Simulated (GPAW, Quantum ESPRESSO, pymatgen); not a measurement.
# How much do settings and programs move the PBE cell of Silicon?

The experiment: a structure determination of Silicon (doi:10.1107/S0021889875010965, 1975; from the Crystallography Open Database) gives coordinates of symmetry Fd-3m and, in the standard setting, a = 5.4309 Å, at 298.15 K. Of 3 other database entries left by a screen for date, conditions and known doubts (one for each paper, copies merged, outliers from papers on other subjects dropped), 3 agree within 0.3 % on the edges; their volumes differ by -0.2 to 0.0 %. An edge of 5.4313 Å at 300 K is reported in pmc:8086158. The database also has entries of this formula in Cmce, P6_3/mmc and Ia-3, which weren't examined. The calculations give a static lattice, without the thermal and zero-point expansion that the measured cell holds, so a cell somewhat smaller than measured can be the better one. Before PBE is judged against this, how far do numerical settings and the program move its result?

Method: plane-wave DFT, scalar-relativistic, without spin-orbit coupling; levels PBE, program as each step says, in Quantum ESPRESSO 7.5.

### 1. The structure

The structure is cubic, space group Fd-3m (No. 227). The conventional cell has a = 5.431 Å, b = 5.431 Å, c = 5.431 Å, α = 90.00°, β = 90.00°, γ = 90.00°. Nearest to Si lie 4 Si at 2.35 Å.

### 2. PBE, the base run (Quantum ESPRESSO, GBRV 1.5 ultrasoft)

The work starts with PBE at the base settings of this series. The cutoff is 544 eV.

Input file pw.in:

```
&control
  calculation = 'vc-relax'
  pseudo_dir = './'
  outdir = './tmp'
  disk_io = 'none'
  tstress = .true.
  tprnfor = .true.
  forc_conv_thr = 3.89e-04
  etot_conv_thr = 1.0e-4
  nstep = 60
/
&system
  ibrav = 0
  nat = 2
  ntyp = 1
  ecutwfc = 40
  ecutrho = 240
  occupations = 'smearing'
  smearing = 'fd'
  degauss = 0.00367
/
&electrons
  conv_thr = 1.0e-08
  mixing_beta = 0.4
  electron_maxstep = 120
/
&ions
/
&cell
  press_conv_thr = 0.15
/
ATOMIC_SPECIES
  Si 28.085 si_pbe_v1.uspp.F.UPF
CELL_PARAMETERS angstrom
  0.00000000 2.71547050 2.71547050
  2.71547050 0.00000000 2.71547050
  2.71547050 2.71547050 0.00000000
ATOMIC_POSITIONS crystal
  Si 0.00000000 0.00000000 0.00000000
  Si 0.25000000 0.25000000 0.25000000
K_POINTS automatic
  11 11 11 0 0 0
```

Started as:

```console
$ OMP_NUM_THREADS=1 mpirun -n 4 pw.x -nk 4 -in pw.in > pw.x.log
```

The program printed:

```text
Program PWSCF v.7.5 starts

     This program is part of the open-source Quantum ESPRESSO suite
     for quantum simulation of materials; please cite
         "P. Giannozzi et al., J. Phys.:Condens. Matter 21 395502 (2009);
         "P. Giannozzi et al., J. Phys.:Condens. Matter 29 465901 (2017);
         "P. Giannozzi et al., J. Chem. Phys. 152 154105 (2020);
          URL
     in publications or presentations arising from this work. More details at

     Parallel version (MPI & OpenMP), running on       4 processor cores
     Number of MPI processes:                 4
     Threads/MPI process:                     1

     MPI processes distributed on     1 nodes
     546111 MiB available memory on the printing compute node when the environment starts

     Current dimensions of program PWSCF are:
     Max number of different atomic species (ntypx) = 10
     Max number of k-points (npk) =  40000
     Max angular momentum in pseudopotentials (lmaxx) =  4
     Message from routine setup:
     using ibrav=0 with symmetry is DISCOURAGED, use correct ibrav instead

     K-points division:     npool     =       4
     Subspace diagonalization in iterative solution of the eigenvalue problem:
     a serial algorithm will be used

     G-vector sticks info
     --------------------
     sticks:   dense  smooth     PW     G-vecs:    dense   smooth      PW
     Sum         859     583    187                16889     9257    1639

     Using Slab Decomposition

     bravais-lattice index     =            0
     lattice parameter (alat)  =       7.2570  a.u.
     unit-cell volume          =     270.2476 (a.u.)^3
     number of atoms/cell      =            2
     number of atomic types    =            1
     number of electrons       =         8.00
     number of Kohn-Sham states=            8
     kinetic-energy cutoff     =      40.0000  Ry
     charge density cutoff     =     240.0000  Ry
     scf convergence threshold =      1.0E-08
     mixing beta               =       0.4000
     number of iterations used =            8  plain     mixing
     energy convergence thresh.=      1.0E-04
     force convergence thresh. =      3.9E-04
     press convergence thresh. =      1.5E-01
     Exchange-correlation= SLA  PW   PBE  PBE
                           (   1   4   3   4   0   0   0)
     nstep                     =           60

     celldm(1)=   7.257031  celldm(2)=   0.000000  celldm(3)=   0.000000
     celldm(4)=   0.000000  celldm(5)=   0.000000  celldm(6)=   0.000000

     crystal axes: (cart. coord. in units of alat)
               a(1) = (   0.000000   0.707107   0.707107 )
               a(2) = (   0.707107   0.000000   0.707107 )
               a(3) = (   0.707107   0.707107   0.000000 )

     reciprocal axes: (cart. coord. in units 2 pi/alat)
               b(1) = ( -0.707107  0.707107  0.707107 )
               b(2) = (  0.707107 -0.707107  0.707107 )
               b(3) = (  0.707107  0.707107 -0.707107 )

     PseudoPot. # 1 for Si read from file:
     ./si_pbe_v1.uspp.F.UPF
     Pseudo is Ultrasoft + core correction, Zval =  4.0
     Generated by new atomic code, or converted to UPF format
     Using radial grid of  899 points,  6 beta functions with:
                l(1) =   0
                l(2) =   0
                l(3) =   1
                l(4) =   1
                l(5) =   2
                l(6) =   2
     Q(r) pseudized with  8 coefficients,  rinner =    0.900   0.900   0.900
                                                       0.900   0.900

     atomic species   valence    mass     pseudopotential
     Si                4.00    28.08500     Si( 1.00)

     48 Sym. Ops., with inversion, found (24 have fractional translation)

   Cartesian axes

     site n.     atom                  positions (alat units)
         1        Si     tau(   1) = (   0.0000000   0.0000000   0.0000000  )
         2        Si     tau(   2) = (   0.3535534   0.3535534   0.3535534  )

     number of k points=    56  Fermi-Dirac smearing, width (Ry)=  0.0037
     [... k-point list left out ...]

     Dense  grid:    16889 G-vectors     FFT dimensions: (  36,  36,  36)

     Smooth grid:     9257 G-vectors     FFT dimensions: (  32,  32,  32)

     Estimated max dynamical RAM per process >      28.45 MB

     Estimated total dynamical RAM >     101.43 MB

     Initial potential from superposition of free atoms

     starting charge       7.9987, renormalised to       8.0000
     Starting wfcs are    8 randomized atomic wfcs

     total cpu time spent up to now is        0.4 secs

     per-process dynamical memory:    18.8 Mb

     Self-consistent Calculation

     iteration #  1     ecut=    40.00 Ry     beta= 0.40
     Davidson diagonalization with overlap
     ethr =  1.00E-02,  avg # of iterations =  4.1

     Threshold (ethr) on eigenvalues was too large:
     Diagonalizing with lowered threshold

     Davidson diagonalization with overlap
     ethr =  6.71E-04,  avg # of iterations =  1.4

     total cpu time spent up to now is        0.8 secs

     total energy              =     -19.19453418 Ry
     estimated scf accuracy    <       0.05612836 Ry

     iteration #  2     ecut=    40.00 Ry     beta= 0.40
     Davidson diagonalization with overlap
[...]
G-vector sticks info
     --------------------
     sticks:   dense  smooth     PW     G-vecs:    dense   smooth      PW
     Sum         877     583    187                17261     9409    1687

     Using Slab Decomposition

     bravais-lattice index     =            0
     lattice parameter (alat)  =       7.2570  a.u.
     unit-cell volume          =     275.7692 (a.u.)^3
     number of atoms/cell      =            2
     number of atomic types    =            1
     number of electrons       =         8.00
     number of Kohn-Sham states=            8
     kinetic-energy cutoff     =      40.0000  Ry
     charge density cutoff     =     240.0000  Ry
     scf convergence threshold =      1.0E-10
     mixing beta               =       0.4000
     number of iterations used =            8  plain     mixing
     press convergence thresh. =      1.5E-01
     Exchange-correlation= SLA  PW   PBE  PBE
                           (   1   4   3   4   0   0   0)

     celldm(1)=   7.257031  celldm(2)=   0.000000  celldm(3)=   0.000000
     celldm(4)=   0.000000  celldm(5)=   0.000000  celldm(6)=   0.000000

     crystal axes: (cart. coord. in units of alat)
               a(1) = (  -0.000000   0.711890   0.711890 )
               a(2) = (   0.711890  -0.000000   0.711890 )
               a(3) = (   0.711890   0.711890  -0.000000 )

     reciprocal axes: (cart. coord. in units 2 pi/alat)
               b(1) = ( -0.702356  0.702356  0.702356 )
               b(2) = (  0.702356 -0.702356  0.702356 )
               b(3) = (  0.702356  0.702356 -0.702356 )

     PseudoPot. # 1 for Si read from file:
     ./si_pbe_v1.uspp.F.UPF
     Pseudo is Ultrasoft + core correction, Zval =  4.0
     Generated by new atomic code, or converted to UPF format
     Using radial grid of  899 points,  6 beta functions with:
                l(1) =   0
                l(2) =   0
                l(3) =   1
                l(4) =   1
                l(5) =   2
                l(6) =   2
     Q(r) pseudized with  8 coefficients,  rinner =    0.900   0.900   0.900
                                                       0.900   0.900

     atomic species   valence    mass     pseudopotential
     Si                4.00    28.08500     Si( 1.00)

     48 Sym. Ops., with inversion, found (24 have fractional translation)

   Cartesian axes

     site n.     atom                  positions (alat units)
         1        Si     tau(   1) = (   0.0000000  -0.0000000  -0.0000000  )
         2        Si     tau(   2) = (   0.3559451   0.3559451   0.3559451  )

     number of k points=    56  Fermi-Dirac smearing, width (Ry)=  0.0037
     [... k-point list left out ...]

     Dense  grid:    17261 G-vectors     FFT dimensions: (  40,  40,  40)

     Smooth grid:     9409 G-vectors     FFT dimensions: (  32,  32,  32)

     Estimated max dynamical RAM per process >      30.27 MB

     Estimated total dynamical RAM >     108.42 MB

     Initial potential from superposition of free atoms

     starting charge       7.9987, renormalised to       8.0000
     Starting wfcs are    8 randomized atomic wfcs

[...]
per-process dynamical memory:    31.8 Mb

     Self-consistent Calculation

[...]
total energy              =     -19.19342431 Ry
[...]
iteration #  4     ecut=    40.00 Ry     beta= 0.40
     Davidson diagonalization with overlap
     ethr =  2.71E-06,  avg # of iterations =  2.3

     total cpu time spent up to now is        6.5 secs

     total energy              =     -19.19345278 Ry
     estimated scf accuracy    <       0.00000104 Ry

     iteration #  5     ecut=    40.00 Ry     beta= 0.40
     Davidson diagonalization with overlap
     ethr =  1.30E-08,  avg # of iterations =  2.8

     total cpu time spent up to now is        6.7 secs

     total energy              =     -19.19345364 Ry
     estimated scf accuracy    <       0.00000016 Ry

     iteration #  6     ecut=    40.00 Ry     beta= 0.40
     Davidson diagonalization with overlap
     ethr =  2.04E-09,  avg # of iterations =  2.0

     total cpu time spent up to now is        6.9 secs

     total energy              =     -19.19345367 Ry
     estimated scf accuracy    <          9.3E-09 Ry

     iteration #  7     ecut=    40.00 Ry     beta= 0.40
     Davidson diagonalization with overlap
     ethr =  1.17E-10,  avg # of iterations =  2.6

     total cpu time spent up to now is        7.1 secs

     total energy              =     -19.19345368 Ry
     estimated scf accuracy    <          1.5E-09 Ry

     iteration #  8     ecut=    40.00 Ry     beta= 0.40
     Davidson diagonalization with overlap
     ethr =  1.85E-11,  avg # of iterations =  2.2

     total cpu time spent up to now is        7.3 secs

     End of self-consistent calculation
     [... eigenvalues left out ...]
     the Fermi energy is     6.2819 ev

!    total energy              =     -19.19345368 Ry
     estimated scf accuracy    <          2.3E-11 Ry
     smearing contrib. (-TS)   =      -0.00000093 Ry
     internal energy E=F+TS    =     -19.19345275 Ry

     The total energy is F=E-TS. E is the sum of the following terms:
     one-electron contribution =       4.95286048 Ry
     hartree contribution      =       1.13374139 Ry
     xc contribution           =      -8.59687868 Ry
     ewald contribution        =     -16.68317594 Ry

     convergence has been achieved in   8 iterations

     Forces acting on atoms (cartesian axes, Ry/au):

     atom    1 type  1   force =     0.00000000    0.00000000    0.00000000
     atom    2 type  1   force =    -0.00000000    0.00000000   -0.00000000

     Total force =     0.000000     Total SCF correction =     0.000000

     Computing stress (Cartesian axis) and pressure

          total   stress  (Ry/bohr**3)                   (kbar)     P=        0.01
   0.00000005   0.00000000   0.00000000            0.01        0.00        0.00
   0.00000000   0.00000005   0.00000000            0.00        0.01        0.00
   0.00000000   0.00000000   0.00000005            0.00        0.00        0.01

     Message from routine punch:
     Nothing written, as per user request (disk_io='none')

     [... timings left out ...]
=------------------------------------------------------------------------------=
   JOB DONE.
=------------------------------------------------------------------------------=
```

It took 8.1 s on 4 MPI ranks of Arm Neoverse V2, shared host; peak memory 0.27 GiB; 32 s of CPU time.

Step by step:

```csv
step,energy less that of the first step (eV),largest force (eV/Å),volume (Å³)
1,0.0000,0.0000,40.05
2,-0.0034,0.0000,40.43
3,-0.0047,0.0000,40.85
4,-0.0047,0.0000,40.86
5,-0.0047,0.0000,40.86
```

```csv
"conventional cell, symmetrised",before,after,change
a (Å),5.431,5.468,+0.7 %
b (Å),5.431,5.468,+0.7 %
c (Å),5.431,5.468,+0.7 %
volume (Å³/atom),20.02,20.43,+2.0 %
```

The relaxed structure:

```xyz
2
Lattice="0.0000 2.7338 2.7338 2.7338 0.0000 2.7338 2.7338 2.7338 0.0000" Properties=species:S:1:pos:R:3 pbc="T T T"
Si    0.0000    0.0000    0.0000
Si    1.3669    1.3669    1.3669
```

Quantum ESPRESSO ends a cell relaxation with one calculation on a basis chosen anew, whose energy isn't comparable with those of the walk. The program keeps the symmetry of the start, so no distortion to lower symmetry was tested.

Conventional cell: a = 5.4677 Å (+0.68 %); volume 20.432 Å³ an atom.

PBE: volume error +2.0 %.

### 3. PBE, cutoff 735 eV

This run takes the base input with another plane-wave cutoff, for wavefunctions and density alike. Stress converges more slowly with the basis than energy does, so cells feel a low cutoff first.

pw.in, as its differences from that of step 2:

```diff
@@ -15,4 +15,4 @@
   ntyp = 1
-  ecutwfc = 40
-  ecutrho = 240
+  ecutwfc = 54
+  ecutrho = 324
   occupations = 'smearing'
```

The program printed:

```text
[banner, memory and clock lines left out]
Program PWSCF v.7.5 starts

          URL

     Message from routine setup:
     using ibrav=0 with symmetry is DISCOURAGED, use correct ibrav instead

     G-vector sticks info

     bravais-lattice index     =            0
     lattice parameter (alat)  =       7.2570  a.u.
     unit-cell volume          =     270.2476 (a.u.)^3
     number of atoms/cell      =            2
[...]
Total force =     0.000000     Total SCF correction =     0.000000

     Computing stress (Cartesian axis) and pressure

          total   stress  (Ry/bohr**3)                   (kbar)     P=        0.02
[...]
0.00000000   0.00000011   0.00000000            0.00        0.02        0.00
  -0.00000000  -0.00000000   0.00000011           -0.00       -0.00        0.02

     Message from routine punch:
     Nothing written, as per user request (disk_io='none')

     [... timings left out ...]
[key lines of the parts left out:]
!    total energy              =     -19.19349796 Ry
the Fermi energy is     6.2816 ev
convergence has been achieved in   8 iterations
```

The job ended after 15 s (4 MPI ranks; peak memory 0.34 GiB).

Conventional cell: a = 5.4677 Å (+0.68 %); volume 20.433 Å³ an atom.

PBE, cutoff 735 eV: volume error +2.0 %, against +2.0 % for PBE; the edges move by 0.00 % at most.

### 4. PBE, k-mesh 8×8×8

This run takes the base input with another k-mesh, to see whether the cell has converged in Brillouin-zone sampling.

pw.in, as its differences from that of step 3:

```diff
@@ -15,4 +15,4 @@
   ntyp = 1
-  ecutwfc = 54
-  ecutrho = 324
+  ecutwfc = 40
+  ecutrho = 240
   occupations = 'smearing'
@@ -41,2 +41,2 @@
 K_POINTS automatic
-  11 11 11 0 0 0
+  8 8 8 0 0 0
```

The program printed:

```text
[banner, memory and clock lines left out]
Program PWSCF v.7.5 starts

          URL

     Message from routine setup:
     using ibrav=0 with symmetry is DISCOURAGED, use correct ibrav instead

     G-vector sticks info

     bravais-lattice index     =            0
     lattice parameter (alat)  =       7.2570  a.u.
     unit-cell volume          =     270.2476 (a.u.)^3
     number of atoms/cell      =            2
[...]
Total force =     0.000000     Total SCF correction =     0.000000

     Computing stress (Cartesian axis) and pressure

          total   stress  (Ry/bohr**3)                   (kbar)     P=        0.01
[...]
-0.00000000   0.00000005  -0.00000000           -0.00        0.01       -0.00
   0.00000000  -0.00000000   0.00000005            0.00       -0.00        0.01

     Message from routine punch:
     Nothing written, as per user request (disk_io='none')

     [... timings left out ...]
[key lines of the parts left out:]
!    total energy              =     -19.19319509 Ry
the Fermi energy is     6.2890 ev
convergence has been achieved in   8 iterations
```

Wall time 5.5 s (4 MPI ranks); peak memory 0.26 GiB; 22 s of CPU time.

Conventional cell: a = 5.4678 Å (+0.68 %); volume 20.434 Å³ an atom.

PBE, k-mesh 8×8×8: volume error +2.1 %, against +2.0 % for PBE; the edges move by 0.00 % at most.

### 5. PBE, cutoff 408 eV

This run takes the base input with another plane-wave cutoff, for wavefunctions and density alike. Stress converges more slowly with the basis than energy does, so cells feel a low cutoff first.

pw.in, as its differences from that of step 4:

```diff
@@ -15,4 +15,4 @@
   ntyp = 1
-  ecutwfc = 40
-  ecutrho = 240
+  ecutwfc = 30
+  ecutrho = 180
   occupations = 'smearing'
@@ -41,2 +41,2 @@
 K_POINTS automatic
-  8 8 8 0 0 0
+  11 11 11 0 0 0
```

The program printed:

```text
[banner, memory and clock lines left out]
Program PWSCF v.7.5 starts

          URL

     Message from routine setup:
     using ibrav=0 with symmetry is DISCOURAGED, use correct ibrav instead

     G-vector sticks info

     bravais-lattice index     =            0
     lattice parameter (alat)  =       7.2570  a.u.
     unit-cell volume          =     270.2476 (a.u.)^3
     number of atoms/cell      =            2
[...]
Computing stress (Cartesian axis) and pressure

          total   stress  (Ry/bohr**3)                   (kbar)     P=       -0.02
[...]
0.00000000  -0.00000012  -0.00000000            0.00       -0.02       -0.00
  -0.00000000  -0.00000000  -0.00000012           -0.00       -0.00       -0.02

     Message from routine punch:
     Nothing written, as per user request (disk_io='none')

     [... timings left out ...]
Note: The following floating-point exceptions are signalling: IEEE_UNDERFLOW_FLAG
[key lines of the parts left out:]
!    total energy              =     -19.19335683 Ry
the Fermi energy is     6.2821 ev
convergence has been achieved in   8 iterations
```

The job ended after 6.1 s (4 MPI ranks; peak memory 0.24 GiB).

Conventional cell: a = 5.4677 Å (+0.68 %); volume 20.433 Å³ an atom.

PBE, cutoff 408 eV: volume error +2.0 %, against +2.0 % for PBE; the edges move by 0.00 % at most.

(Continued in part 2 of 2.)

[Logs are printed without paths, hosts, clocks, repeated set-up lines and the standing remarks that a program may print on its own settings, such as how far it seeks lower states.]

[Hosts, paths, dates, database ids (printed as entryN), source tags and the programs' standing remarks are cut or masked in the printed files.]

[Quantum ESPRESSO's closing line is left out.]
